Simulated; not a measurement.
# SiC (P6_3mc): a sound gap and some common mistakes

How do typical input mistakes show in the output? The test case is SiC (P6_3mc).

Calculated with an electronic-structure code; DFT, PBE, plane waves, PAW; PAW set soft_1.

## Step 1: The starting structure

The structure is hexagonal, space group P6_3mc (No. 186). The conventional cell has a = 3.074 Å, b = 3.074 Å, c = 5.045 Å, α = 90.00°, β = 90.00°, γ = 120.00°. Nearest to Si lie 4 C at 1.88 to 1.90 Å. Nearest to C lie 4 Si at 1.88 to 1.90 Å. Farther neighbours are not listed.

Coordinates:

```cif
data_structure
_symmetry_space_group_name_H-M 'P6_3mc'
_symmetry_Int_Tables_number 186
_cell_length_a 3.0735
_cell_length_b 3.0735
_cell_length_c 5.0452
_cell_angle_alpha 90.000
_cell_angle_beta 90.000
_cell_angle_gamma 120.000
_cell_volume 41.27
loop_
_atom_site_label
_atom_site_type_symbol
_atom_site_symmetry_multiplicity
_atom_site_Wyckoff_symbol
_atom_site_fract_x
_atom_site_fract_y
_atom_site_fract_z
_atom_site_occupancy
Si1 Si 2 b 0.33333 0.66667 0.49960 1
C1 C 2 b 0.33333 0.66667 0.87540 1
```

The cell and positions are those that the Materials Project relaxed with its own functionals (PBE, PBE+U or r2SCAN), kept fixed.

## Step 2: The sound run: PBE bands

Levels along a band path, at the cheap level, show where the edges lie and whether the meshes to come will hold them.

Contents of input.yaml:

```yaml
crystal:
  lattice:
    - [3.0735139282, 0.0, 0.0]
    - [-1.5367569641, 2.6617411407, 0.0]
    - [0.0, 0.0, 5.04524771]
  atoms:
    - { symbol: Si, position: [0.33333333, 0.66666667, 0.4996024] }
    - { symbol: Si, position: [0.66666667, 0.33333333, 0.9996024] }
    - { symbol: C, position: [0.33333333, 0.66666667, 0.8753976] }
    - { symbol: C, position: [0.66666667, 0.33333333, 0.3753976] }
kpoints:
  mp_grid: { grid: [12, 12, 6] }
  band_path:
    path:
      - [[0.0, 0.0, 0.0], [0.5, 0.0, 0.0], [0.33333333, 0.33333333, 0.0], [0.0, 0.0, 0.0], [0.0, 0.0, 0.5], [0.5, 0.0, 0.5], [0.33333333, 0.33333333, 0.5], [0.0, 0.0, 0.5]]
      - [[0.5, 0.0, 0.5], [0.5, 0.0, 0.0]]
      - [[0.33333333, 0.33333333, 0.5], [0.33333333, 0.33333333, 0.0]]
    npoints: 10
hamiltonian:
  xc: pbe
  pseudopotentials: { kind: paw, paw: { folder: soft_1 } }
scf:
  occupations: { method: fermi_dirac, width: 0.02 }
  n_extra_bands: 5
output:
  eigenvalues: true
  write_density: true
  write_potential: true
  elf: true
  volumetric_format: npy
```

Run with:

```sh
$ dft run input.yaml --threads 3 --pin off --max-ram 92160MiB --backend cuda --events-out ev --progress --plain --runs-dir out --devices 1 --max-vram 13GiB
```

Numbers of over 12 decimals in the logs are rounded to 6 here.

Log:

```text
scf.n_extra_bands = 5 over 8 filled bands (N_el = 16.0): the run solves 13 bands
GPUs: using 1 of 1 available (devices: 1).
Engine: dft, x86_64-unknown-linux-gnu
Pseudopotentials: kind: paw
Pseudopotential: Si, paw, valence charge 4, recommended cutoff 420 eV (normal), soft_1/Si.paw
Pseudopotential: C, paw, valence charge 4, recommended cutoff 420 eV (normal), soft_1/C.paw
Functional definition: PBE
  parameter kappa = 0.804
  parameter beta = 0.066725
  exchange = pbe_x(kappa = kappa, mu = beta*pi^2/3)
  correlation = pbe_c(beta = beta)
device memory: the entry about to start is reckoned to put 1.8 GiB on a device that reports 44.2 GiB free (of which the cap on the GPU budget leaves the run 13.0 GiB)
GPU FFT provider: cuFFT
GPU libraries: cuBLAS 13.8.2, cuFFT 12.4.0, cuSOLVER 12.3.4
Crystal: 4 atoms, lattice volume = 41.275 Å³
Basis set: ecut = 420 eV, 785 PW (Γ)
Bands: 13, of which v1, the nominal top of the filled ones, is band 8 counted from 1 (7 counted from 0)
Symmetry: 12 space group operations
Space group: P63mc (ITA 186), of the structure as read, at distance tolerance 3.5e-5 Å
k-points: 76 of 864 (time reversal used)
Non-local potential: Si, projectors of the file, l = 0: 2, l = 1: 2, l = 2: 1
Non-local potential: C, projectors of the file, l = 0: 2, l = 1: 2, l = 2: 1
PAW form: soft (Blöchl's): semilocal exchange-correlation on the pseudo side does not see the compensation charge
PAW one-centre angular grid: Si, 110 points (default); XC on 64 Gauss nodes
PAW one-centre angular grid: C, 110 points (default); XC on 64 Gauss nodes
Initial density: superposition of atomic densities (chi_scale 0.1, normalization cell, long waves kept (reshape's long-wave potential 0.00 eV rms))
Initial wavefunctions: pseudopotential atomic-orbital guess
GPU buffer pool allocated for 20736 grid points (all kernels)
GPU transforms: local potential and band sums: pruned to the plane-wave sphere, on 24×24×36
Functional: x = pbe(κ = 0.804, μ = 0.219515), c = pbe(β = 0.066725)
SCF iter   1: F=—  HF=-1777.334411 eV  |F-HF|=—  |Δ(HF+E_count)|=         —  Δρ=1.39e-1  dr2=9.74e0  ethr=3.10e-3  ⟨swp⟩=6.2  Hψ=7021  notcnv=0
preconditioner: auto → none  [insulator: Δε(μ)=4.365 eV  Ē_g=13.308 eV  σ=0.020 eV  W_gap=1.00  n_scr=2 (ndim 8)  ℏωp=23.1 eV  f_vac=0.000  D(μ)=0.00/eV (n_scr^D=0)  ε∞_Penn≈4.0]
SCF iter   2: F=—  HF=-1774.456203 eV  |F-HF|=—  |Δ(HF+E_count)|=    2.88e0  Δρ=4.90e-2  dr2=6.05e-1  ethr=3.10e-3  ⟨swp⟩=3.8  Hψ=2991  notcnv=0  defer=76
SCF iter   3: F=—  HF=-1774.309934 eV  |F-HF|=—  |Δ(HF+E_count)|=   1.46e-1  Δρ=1.97e-2  dr2=8.25e-2  ethr=3.10e-3  ⟨swp⟩=2.8  Hψ=2301  notcnv=0  defer=76
SCF iter   4: F=—  HF=-1774.305647 eV  |F-HF|=—  |Δ(HF+E_count)|=   4.29e-3  Δρ=1.43e-3  dr2=6.24e-4  ethr=5.16e-4  ⟨swp⟩=2.0  Hψ=1216  notcnv=0  defer=76
SCF iter   5: F=—  HF=-1774.305813 eV  |F-HF|=—  |Δ(HF+E_count)|=   1.66e-4  Δρ=2.04e-4  dr2=5.98e-6  ethr=3.90e-6  ⟨swp⟩=2.7  Hψ=1539  notcnv=0  defer=76
SCF iter   6: F=—  HF=-1774.305783 eV  |F-HF|=—  |Δ(HF+E_count)|=   2.97e-5  Δρ=3.92e-5  dr2=4.38e-7  ethr=3.74e-8  ⟨swp⟩=2.0  Hψ=1595  notcnv=0  defer=76
SCF iter   7: F=-1774.305783 eV  HF=-1774.305783 eV  |F-HF|=2.41e-9  |Δ(HF+E_count)|=   1.24e-7  Δρ=6.19e-6  dr2=7.94e-9  ethr=6.25e-10  ⟨swp⟩=9.3  Hψ=4966  notcnv=0
SCF 1 converged in 7 iterations: F = -1774.305783 eV  dr2 = 7.94e-9
[...]
device memory: the entry about to start is reckoned to put 1.2 GiB on a device that reports 44.2 GiB free (of which the cap on the GPU budget leaves the run 13.0 GiB)
NSCF: frozen V_eff on 93 k-points, pencils in batches of 32, up to order 60
SCF converged after 7 iterations
Free energy (F): -1774.305783 eV
Harris-Foulkes:  -1774.305783 eV  (|F-HF|=2.41e-9)
Internal energy: -1774.305783 eV  (E = F + TS)
E sigma→0 (E₀):  -1774.305783 eV
Fermi energy:    10.800202 eV
--- Per-component energies (eV) ---
  E_band       = 57.869385
  E_kinetic    = 267.139413
  E_local      = -192.266193  (includes V_loc(G=0)·N_el)
  E_nonlocal   = 90.327848
  E_hartree    = 64.525403
  E_xc         = -211.503298
  E_vxc        = -217.608605  (∫ρ·V_xc dr)
  E_paw        = -1223.283408  (= ΣΔE_a)
  E_vpaw       = -18.774477  (= ΣTr[D̂ρ^β])
  E_aug_tail   = 0.000106  (compensation charges beyond the density's cutoff)
  E_ewald      = -569.245654
  E_smearing   = -0.000000  (= −TS)
  E_closure    = 0.000000  (closes the sum)
  Σ components = -1774.305783   (vs F -1774.305783, Δ=0.00e0)
--- Band table (eV; the first three rows and the last of 76) ---
  k-point 0: bands = [... 4 lower, 8.3443, 9.5493, 9.6621, 9.6621, 14.4798, 15.8674, 16.3429, 16.3429, ... 1 higher]
  k-point 1: bands = [... 4 lower, 8.4203, 8.8120, 9.5592, 9.5592, 14.6055, 16.3882, 16.3882, 16.4106, ... 1 higher]
  k-point 2: bands = [... 4 lower, 8.6355, 8.6355, 9.2904, 9.2904, 14.9765, 16.3205, 16.5907, 16.5907, ... 1 higher]
  k-point 75: bands = [... 4 lower, 4.0102, 4.0102, 7.9214, 7.9214, 14.7408, 14.7408, 15.6818, 15.6818, ... 1 higher]
```

It took 9.2 s on 1 × NVIDIA H100 80GB HBM3 (shared by 6 runs) with 3 threads of AMD EPYC 7R13 (Zen 3), shared host; peak memory 0.87 GiB; 4.6 s of CPU time.

Numbers from this step:

| Item | Value |
| --- | --- |
| filled bands | 8 |
| gap | 2.274 eV |
| valence top at | Γ |
| conduction bottom at | K |
| least direct gap | 3.984 eV |

The gap is indirect, with the least direct gap 1.71 eV higher.

## Step 3: Faulty input 1

input.yaml, the sections that differ from step 2:

```yaml
kpoints:
  mp_grid: { grid: [12, 12, 6] }
  band_path:
    path:
      - [0.0, 0.0, 0.0]
      - [0.5, 0.0, 0.0]
      - [0.33333333, 0.33333333, 0.0]
      - [0.0, 0.0, 0.5]
      - [0.5, 0.0, 0.5]
      - [0.33333333, 0.33333333, 0.5]
    npoints: 1
scf:
  occupations: { method: fermi_dirac, width: 1.0 }
  n_extra_bands: 16
output:
  eigenvalues: true
# crystal, hamiltonian: as in step 2
```

Log:

```text
[...]
GPUs: using 1 of 1 available (devices: 1).
[...]
GPU FFT provider: cuFFT
GPU libraries: cuBLAS 13.8.2, cuFFT 12.4.0, cuSOLVER 12.3.4
Crystal: 4 atoms, lattice volume = 41.275 Å³
Basis set: ecut = 420 eV, 785 PW (Γ)
Bands: 24, of which v1, the nominal top of the filled ones, is band 8 counted from 1 (7 counted from 0)
Symmetry: 12 space group operations
[...]
k-points: 76 of 864 (time reversal used)
[...]
GPU buffer pool allocated for 20736 grid points (all kernels)
[...]
SCF iter   1: F=—  HF=-1777.598099 eV  |F-HF|=—  |Δ(HF+E_count)|=         —  Δρ=1.35e-1  dr2=9.16e0  ethr=3.10e-3  ⟨swp⟩=6.4  Hψ=9694  notcnv=0
[...]
SCF iter   6: F=-1774.800748 eV  HF=-1774.800748 eV  |F-HF|=2.30e-9  |Δ(HF+E_count)|=   1.67e-7  Δρ=4.71e-6  dr2=7.08e-9  ethr=6.25e-10  ⟨swp⟩=5.6  Hψ=8474  notcnv=0
SCF 1 converged in 6 iterations: F = -1774.800748 eV  dr2 = 7.08e-9
[...]
NSCF: frozen V_eff on 6 k-points
SCF converged after 6 iterations
Free energy (F): -1774.800748 eV
[...]
Internal energy: -1772.951077 eV  (E = F + TS)
E sigma→0 (E₀):  -1773.875912 eV
Entropy (-TS):   -1.849671 eV (-462.418 meV/atom)
Fermi energy:    11.048927 eV
[...]
--- Band table (eV; the first three rows and the last of 76) ---
  k-point 0: bands = [... 4 lower, 8.2495, 9.4464, 9.5521, 9.5521, 14.4216, 15.7836, 16.3262, 16.3262, ... 12 higher]
  k-point 1: bands = [... 4 lower, 8.3248, 8.7164, 9.4506, 9.4506, 14.5477, 16.3189, 16.3716, 16.3716, ... 12 higher]
  k-point 2: bands = [... 4 lower, 8.5378, 8.5378, 9.1852, 9.1852, 14.9199, 16.2671, 16.5733, 16.5733, ... 12 higher]
  k-point 75: bands = [... 4 lower, 3.9545, 3.9545, 7.8329, 7.8329, 14.7073, 14.7073, 15.6241, 15.6241, ... 12 higher]
```

The job ended after 8.3 s (1 × NVIDIA H100 80GB HBM3 (shared by 6 runs) with 3 threads; peak memory 0.86 GiB).

It printed:

- Fermi energy: 11.05 eV
- gap: 2.357 eV
- least direct gap: 4.049 eV

**Question.** What is the fault?

The run ended normally, though the input holds a fault or crude settings.

The fault: smearing of electronvolts. Such a width moves electrons across the gap and changes the density. The gap by band count reads 2.36 eV against 2.27 eV.

## Step 4: Faulty input 2

input.yaml: that of step 3 with these lines changed.

```diff
@@ -25,5 +25,7 @@
 scf:
-  occupations: { method: fermi_dirac, width: 1.0 }
-  n_extra_bands: 16
+  occupations: { method: fermi_dirac, width: 0.05 }
+  n_extra_bands: 5
+  max_iter: 60
 output:
   eigenvalues: true
+total_charge: -1
```

Log:

```text
[...]
GPUs: using 1 of 1 available (devices: 1).
[...]
GPU FFT provider: cuFFT
GPU libraries: cuBLAS 13.8.2, cuFFT 12.4.0, cuSOLVER 12.3.4
Crystal: 4 atoms, lattice volume = 41.275 Å³
Basis set: ecut = 420 eV, 785 PW (Γ)
Bands: 14, of which v1, the nominal top of the filled ones, is band 9 counted from 1 (8 counted from 0)
Symmetry: 12 space group operations
[...]
k-points: 76 of 864 (time reversal used)
[...]
GPU buffer pool allocated for 20736 grid points (all kernels)
[...]
SCF iter   1: F=—  HF=-1762.733459 eV  |F-HF|=—  |Δ(HF+E_count)|=         —  Δρ=9.75e-2  dr2=4.47e0  ethr=3.10e-3  ⟨swp⟩=6.1  Hψ=7304  notcnv=0
[...]
SCF iter   6: F=-1761.398103 eV  HF=-1761.398103 eV  |F-HF|=5.43e-9  |Δ(HF+E_count)|=   8.19e-7  Δρ=6.24e-6  dr2=7.97e-9  ethr=5.88e-10  ⟨swp⟩=4.7  Hψ=4681  notcnv=0
SCF 1 converged in 6 iterations: F = -1761.398103 eV  dr2 = 7.97e-9
[...]
SCF converged after 6 iterations
Free energy (F): -1761.398103 eV
[...]
Internal energy: -1761.387875 eV  (E = F + TS)
E sigma→0 (E₀):  -1761.392989 eV
Entropy (-TS):   -0.010228 eV (-2.557 meV/atom)
Fermi energy:    13.169707 eV
[...]
--- Band table (eV; the first three rows and the last of 76) ---
  k-point 0: bands = [... 5 lower, 9.3117, 9.4118, 9.4118, 14.1357, 15.5013, 16.0573, 16.0573, 17.0949, ... 1 higher]
  k-point 1: bands = [... 5 lower, 8.5642, 9.3090, 9.3090, 14.2614, 16.0406, 16.1006, 16.1006, 16.7529, ... 1 higher]
  k-point 2: bands = [... 5 lower, 8.3848, 9.0403, 9.0403, 14.6327, 15.9773, 16.3001, 16.3001, 17.2004, ... 1 higher]
  k-point 75: bands = [... 5 lower, 3.6878, 7.6733, 7.6733, 14.4152, 14.4152, 15.2723, 15.2723, 19.7411, ... 1 higher]
```

It took 6.1 s on 1 × NVIDIA H100 80GB HBM3 (shared by 6 runs) with 3 threads; peak memory 0.86 GiB.

It printed:

- Fermi energy: 13.17 eV

Question: What is the fault?

The run ended normally, though the input holds a fault or crude settings.

The fault: a charged cell. The added or removed charge fills or empties states, and the cell is no longer the neutral crystal; it is another system.

## Step 5: Faulty input 3

input.yaml, the sections that differ from step 4:

```yaml
kpoints:
  mp_grid: { grid: [3, 3, 3] }
scf:
  occupations: { method: fermi_dirac, width: 0.02 }
  n_extra_bands: 5
output:
  eigenvalues: true
  write_density: true
  write_potential: true
  elf: true
  volumetric_format: npy
# crystal, hamiltonian: as in step 4
# total_charge: removed
```

Log:

```text
[...]
GPUs: using 1 of 1 available (devices: 1).
[...]
GPU FFT provider: cuFFT
GPU libraries: cuBLAS 13.8.2, cuFFT 12.4.0, cuSOLVER 12.3.4
Crystal: 4 atoms, lattice volume = 41.275 Å³
Basis set: ecut = 420 eV, 785 PW (Γ)
Bands: 13, of which v1, the nominal top of the filled ones, is band 8 counted from 1 (7 counted from 0)
Symmetry: 12 space group operations
[...]
k-points: 6 of 27 (time reversal used)
[...]
GPU buffer pool allocated for 20736 grid points (all kernels)
[...]
SCF iter   1: F=—  HF=-1777.030779 eV  |F-HF|=—  |Δ(HF+E_count)|=         —  Δρ=1.43e-1  dr2=1.03e1  ethr=3.10e-3  ⟨swp⟩=6.2  Hψ=540  notcnv=0
[...]
SCF iter   7: F=-1773.772864 eV  HF=-1773.772864 eV  |F-HF|=9.24e-9  |Δ(HF+E_count)|=   2.95e-7  Δρ=9.65e-6  dr2=2.03e-8  ethr=6.25e-10  ⟨swp⟩=7.7  Hψ=420  notcnv=0
SCF 1 converged in 7 iterations: F = -1773.772864 eV  dr2 = 2.03e-8
[...]
SCF converged after 7 iterations
Free energy (F): -1773.772864 eV
[...]
Internal energy: -1773.772864 eV  (E = F + TS)
E sigma→0 (E₀):  -1773.772864 eV
Fermi energy:    10.857001 eV
[...]
--- Band table (eV; the first three rows and the last of 6) ---
  k-point 0: bands = [... 4 lower, 8.4261, 9.6443, 9.7577, 9.7577, 14.5204, 15.9403, 16.3529, 16.3529, ... 1 higher]
  k-point 1: bands = [... 4 lower, 8.7198, 8.7198, 9.3815, 9.3815, 15.0154, 16.3555, 16.6018, 16.6018, ... 1 higher]
  k-point 2: bands = [... 4 lower, 5.3554, 6.7718, 7.8960, 8.8345, 13.0618, 14.6032, 16.9199, 17.1353, ... 1 higher]
  k-point 5: bands = [... 4 lower, 3.4586, 4.8099, 7.4482, 7.4482, 13.9793, 15.5103, 15.5103, 17.1583, ... 1 higher]
```

Run time: 6.5 s. Hardware: 1 × NVIDIA H100 80GB HBM3 (shared by 6 runs) with 3 threads; peak memory 0.89 GiB; 2.9 s of CPU time.

It printed:

```
Fermi energy     : 10.86 eV
gap              : 2.199 eV
least direct gap : 4.227 eV
```

Q: What is wrong here?

The run ended normally, though the input holds a fault or crude settings.

The fault: gap read off a coarse mesh, no band path. The gap is then the least over a few points, which may miss the edges; the density is rough too. The gap by band count reads 2.20 eV against 2.27 eV.

## Step 6: Faulty input 4

input.yaml: that of step 5 with these lines changed.

```diff
@@ -11,3 +11,12 @@
 kpoints:
-  mp_grid: { grid: [3, 3, 3] }
+  mp_grid: { grid: [12, 12, 6] }
+  band_path:
+    path:
+      - [0.0, 0.0, 0.0]
+      - [0.5, 0.0, 0.0]
+      - [0.33333333, 0.33333333, 0.0]
+      - [0.0, 0.0, 0.5]
+      - [0.5, 0.0, 0.5]
+      - [0.33333333, 0.33333333, 0.5]
+    npoints: 1
 hamiltonian:
@@ -18,2 +27,3 @@
   n_extra_bands: 5
+  max_iter: 60
 output:
@@ -24 +34,3 @@
   volumetric_format: npy
+basis:
+  ecutwfc: 100
```

Log:

```text
Warning: basis.ecutwfc = 100 eV is below the records' recommended 420 eV, and the density's cutoff is lower with it unless basis.ecutrho_ratio is high enough to keep the records' density cutoff: compare with a run at a higher cutoff
Warning: basis.ecutrho_ratio 4 (ecutrho = 400 eV, dense FFT grid 12×12×18): the grid does not resolve the core-correction charge of C (measure 0.68 e/Å^2.5), Si (0.53); warned from 0.08. The energy and each atom's force then go with where the atoms sit on the grid: [figures from the program's tests cut] If this deck is also warned that a cutoff or its ratio is below what is recommended, mend that before anything belo [...]
[...]
GPUs: using 1 of 1 available (devices: 1).
[...]
GPU FFT provider: cuFFT
GPU libraries: cuBLAS 13.8.2, cuFFT 12.4.0, cuSOLVER 12.3.4
Crystal: 4 atoms, lattice volume = 41.275 Å³
Basis set: ecut = 100 eV, 99 PW (Γ)
Bands: 13, of which v1, the nominal top of the filled ones, is band 8 counted from 1 (7 counted from 0)
Symmetry: 12 space group operations
[...]
k-points: 76 of 864 (time reversal used)
[...]
GPU buffer pool allocated for 2592 grid points (all kernels)
GPU transforms: local potential and band sums: the whole-box path, slower on large boxes, on 9×9×18 (no pruned transform is built for box sides of 9 points)
[...]
SCF iter   1: F=—  HF=-1755.949753 eV  |F-HF|=—  |Δ(HF+E_count)|=         —  Δρ=1.23e-1  dr2=2.76e0  ethr=3.10e-3  ⟨swp⟩=5.5  Hψ=6378  notcnv=0
[...]
SCF iter   6: F=-1755.571497 eV  HF=-1755.571497 eV  |F-HF|=1.14e-8  |Δ(HF+E_count)|=   5.99e-7  Δρ=8.39e-6  dr2=2.01e-8  ethr=6.25e-10  ⟨swp⟩=7.4  Hψ=4369  notcnv=0
SCF 1 converged in 6 iterations: F = -1755.571497 eV  dr2 = 2.01e-8
[...]
SCF converged after 6 iterations
Free energy (F): -1755.571497 eV
[...]
Internal energy: -1755.571497 eV  (E = F + TS)
E sigma→0 (E₀):  -1755.571497 eV
Fermi energy:    11.573366 eV
[...]
--- Band table (eV; the first three rows and the last of 76) ---
  k-point 0: bands = [... 4 lower, 9.5454, 10.5630, 10.6104, 10.6104, 14.3004, 14.7754, 16.8396, 16.8396, ... 1 higher]
  k-point 1: bands = [... 4 lower, 9.6456, 9.6481, 10.4946, 10.4946, 14.4359, 15.6167, 16.8967, 16.8967, ... 1 higher]
  k-point 2: bands = [... 4 lower, 9.9355, 9.9355, 10.1959, 10.1959, 14.8314, 15.9902, 17.1345, 17.1345, ... 1 higher]
  k-point 75: bands = [... 4 lower, 4.7082, 4.7082, 9.0063, 9.0063, 14.9440, 14.9440, 16.9888, 16.9888, ... 1 higher]
```

Wall time 8.1 s (1 × NVIDIA H100 80GB HBM3 (shared by 6 runs) with 3 threads); peak memory 0.84 GiB; 4.6 s of CPU time.

It printed:

| Property | Result |
| --- | --- |
| Fermi energy | 11.57 eV |
| gap | 1.912 eV |
| least direct gap | 3.278 eV |

Question: What is wrong here?

The run ended normally, though the input holds a fault or crude settings.

The fault: cutoff far too low. The basis can't hold the pseudo-orbitals, so levels and energy are far off. The gap by band count reads 1.91 eV against 2.27 eV.

## Step 7: Summary of results

| Item | Value |
| --- | --- |
| sound run | gap 2.27 eV |
| smearing of electronvolts | converged, gap 2.36 eV |
| a charged cell | converged |
| gap read off a coarse mesh, no band path | converged, gap 2.20 eV |
| cutoff far too low | converged, gap 1.91 eV |

3 of the 4 faulty inputs ran to the end and printed a gap: a normal exit is no proof of a sound input, and warnings, forces and pressure in the log are worth a look.

[Paths, hosts, dates, memory and timing lines, banners, echoed tables and standing remarks are left out of the program output.]

[Logs are printed without paths, hosts, clocks, repeated set-up lines and the standing remarks that a program may print on its own settings, such as how far it seeks lower states.]

[Runs of the session that timed out or met a known fault of the program may be left out.]

[Cells called generated may have been cut or substituted from an entry of the Crystallography Open Database or the Materials Project.]

[Hosts, paths, dates, database ids (printed as entryN), source tags and the programs' standing remarks are cut or masked in the printed files.]
